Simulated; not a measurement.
# Moving the knobs of a GW run on Ta2O5 (P2/m)

Aim: change settings of a G0W0 run on Ta2O5 (P2/m) and see what moves.

Method: G0W0 on LDA, plane waves, PAW; PAW set soft_1.

Most raw output is cut from this account.

## (1) The structure

Symmetry: P2/m, No. 10, monoclinic system. Conventional cell: a = 3.841 Å, b = 3.863 Å, c = 6.778 Å, α = 90.00°, β = 105.57°, γ = 90.00°. Ta has 6 O at 1.90 to 2.21 Å nearest. Nearest to O lie 2 Ta at 1.93 Å. O has 3 Ta at 1.98 to 2.21 Å nearest. Nearest to O lie 2 Ta at 1.90 Å. Farther neighbours and most contacts between anions are not listed.

The cell and positions are those that the Materials Project relaxed with its own functionals (PBE, PBE+U or r2SCAN), kept fixed. Spin-orbit coupling is left out unless a step names it.

## (2) The base run: 4×4×2 mesh, 219 empty bands, screening to 100 eV, PAW set soft_1 files

G0W0 replaces the xc potential by the self-energy, built once from these orbitals. Only a window of levels is corrected, while the sums run over the empty bands that the input names. This step takes PAW set soft_1 files.

input.yaml

```yaml
crystal:
  lattice:
    - [3.8414080139, 0.0, 0.0]
    - [0.0, 3.86271575, 0.0]
    - [-1.8189421445, 0.0, 6.5289594201]
  atoms:
    - { symbol: Ta, position: [0.64953073, 0.0, 0.79131453] }
    - { symbol: Ta, position: [0.35046927, 0.0, 0.20868547] }
    - { symbol: O, position: [0.6621243, 0.5, 0.79832929] }
    - { symbol: O, position: [0.3378757, 0.5, 0.20167071] }
    - { symbol: O, position: [0.18976057, 0.0, 0.87062125] }
    - { symbol: O, position: [0.81023943, 0.0, 0.12937875] }
    - { symbol: O, position: [0.5, 0.0, 0.5] }
kpoints:
  mp_grid: { grid: [4, 4, 2] }
hamiltonian:
  xc: lda
  pseudopotentials: { kind: paw, paw: { folder: soft_1 }, xc_functional: pbe }
scf:
  occupations: { method: fixed }
gw:
  n_empty_bands: 219
  ecut_chi: 100
  qp_bands: [v2, c2]
  qp_kpoints: band_edges
  screening: { model: contour_deformation }
```

On the command line:

```sh
> dft run input.yaml --threads 2 --pin off --max-ram 92160MiB --backend cuda --events-out ev --progress --plain --runs-dir out --devices 1 --max-vram 13GiB
```

The job ended after 18 s (1 × NVIDIA H100 80GB HBM3 (shared by 6 runs) with 2 threads of AMD EPYC 7R13 (Zen 3), shared host; peak memory 1.3 GiB).

This step gave:

```yaml
bands_summed: 247
rpa_eps_infinity_on_this_mesh_eigenvalues: 4.803, 4.976, 7.545
plane_waves_in_the_screening_matrix: 221
q_points_in_the_mesh: 32
g0w0_gap_on_the_mesh: 3.483 eV
k_of_the_valence_top: -0.5, -0.5, -0.5
k_of_the_conduction_bottom: 0, 0, -0.5
starting_gap_on_the_mesh: 2.106 eV
z_at_the_valence_top: 0.7296
z_at_the_conduction_bottom: 0.7949
least_direct_g0w0_gap_on_the_computed_points: 4.192 eV
```

The gap on the mesh goes from 2.11 eV to 3.48 eV, a correction of +1.38 eV. Between the two edge states, bare exchange in place of the xc potential would open the gap by 10.67 eV, and correlation takes back 9.29 eV.

## (3) Variant: potentials

Other atomic data (norm-conserving) test the pseudisation: the cutoff goes from 420 to 1142.88 eV, with the same valence electrons.

This step: G0W0 on LDA, plane waves, norm-conserving pseudopotentials.

Changes to input.yaml since step 2:

```diff
@@ -17,3 +17,3 @@
   xc: lda
-  pseudopotentials: { kind: paw, paw: { folder: soft_1 }, xc_functional: pbe }
+  pseudopotentials: { kind: nc }
 scf:
```

It took 50 s on 1 × NVIDIA H100 80GB HBM3 (shared by 6 runs) with 2 threads; peak memory 1.8 GiB.

The G0W0 gap on the mesh is 3.485 eV.

Against the base:

| setting | base | variant |
| --- | --- | --- |
| files | PAW set soft_1 | norm-conserving |

| quantity | variant | base |
| --- | --- | --- |
| starting gap on the mesh | 2.113 | 2.106 |
| G0W0 gap on the mesh | 3.485 | 3.483 |
| least direct G0W0 gap on the computed points | 4.190 | 4.192 |
| Z at the valence top | 0.729 | 0.730 |
| Z at the conduction bottom | 0.794 | 0.795 |

## (4) Variant: potentials

This step: G0W0 on LDA, plane waves, PAW.

Changes to input.yaml since step 3:

```diff
@@ -17,3 +17,3 @@
   xc: lda
-  pseudopotentials: { kind: nc }
+  pseudopotentials: { kind: paw, source: dft }
 scf:
```

It took 50 s on 1 × NVIDIA H100 80GB HBM3 (shared by 6 runs) with 2 threads; peak memory 1.7 GiB; 73 s of CPU time.

The G0W0 gap on the mesh is 3.454 eV.

Against the base:

| setting | base | variant |
| --- | --- | --- |
| files | PAW set soft_1 | hard PAW |

| quantity | variant | base |
| --- | --- | --- |
| starting gap on the mesh | 2.105 | 2.106 |
| G0W0 gap on the mesh | 3.454 | 3.483 |
| least direct G0W0 gap on the computed points | 4.167 | 4.192 |
| Z at the valence top | 0.730 | 0.730 |
| Z at the conduction bottom | 0.794 | 0.795 |

## (5) Variant: frequency model

A plasmon pole stands in for the full frequency dependence of the screening; this run shows what that costs in accuracy.

This step: G0W0 on LDA, plane waves, PAW; PAW set soft_1.

Changes to input.yaml since step 4:

```diff
@@ -17,3 +17,3 @@
   xc: lda
-  pseudopotentials: { kind: paw, source: dft }
+  pseudopotentials: { kind: paw, paw: { folder: soft_1 }, xc_functional: pbe }
 scf:
@@ -25,2 +25,2 @@
   qp_kpoints: band_edges
-  screening: { model: contour_deformation }
+  screening: { model: godby_needs }
```

Wall time 26 s (1 × NVIDIA H100 80GB HBM3 (shared by 6 runs) with 2 threads); peak memory 1.3 GiB; 38 s of CPU time.

The G0W0 gap on the mesh is 3.468 eV.

Against the base:

| setting | base | variant |
| --- | --- | --- |
| frequency model | contour deformation | plasmon pole |

| quantity | variant | base |
| --- | --- | --- |
| starting gap on the mesh | 2.106 | 2.106 |
| G0W0 gap on the mesh | 3.468 | 3.483 |
| least direct G0W0 gap on the computed points | 4.202 | 4.192 |
| Z at the valence top | 0.769 | 0.730 |
| Z at the conduction bottom | 0.825 | 0.795 |

## (6) Outcome

```
base            : 3.48 eV, 18 s
potentials      : 3.48 eV, 50 s
potentials      : 3.45 eV, 50 s
frequency model : 3.47 eV, 26 s
```

In words: Potentials: the gap moves by +0.002 eV and the time by a factor of 2.8 (the plane-wave cutoff goes from 420 to 1142.88 eV). Potentials: the gap moves by −0.03 eV and the time by a factor of 2.8 (the plane-wave cutoff goes from 420 to 930 eV). Frequency model: the gap moves by −0.01 eV. All runs here use a coarse mesh and modest cutoffs; they test settings and are not final values. The 4×4×2 mesh is coarse for this cell (its supercell is 14 Å along the shortest edge). The RPA ε∞ on it, from the LDA start, is 4.80, 4.98 and 7.55; such meshes misread the long-range screening, most where the gap is narrow. The many-body steps are scalar-relativistic: spin-orbit coupling is not in them.

[Paths, hosts, dates, memory and timing lines, banners, echoed tables and standing remarks are left out of the program output.]

[Logs are printed without paths, hosts, clocks, repeated set-up lines and the standing remarks that a program may print on its own settings, such as how far it seeks lower states.]

[Runs of the session that timed out or met a known fault of the program may be left out.]

[Cells called generated may have been cut or substituted from an entry of the Crystallography Open Database or the Materials Project.]

[Hosts, paths, dates, database ids (printed as entryN), source tags and the programs' standing remarks are cut or masked in the printed files.]
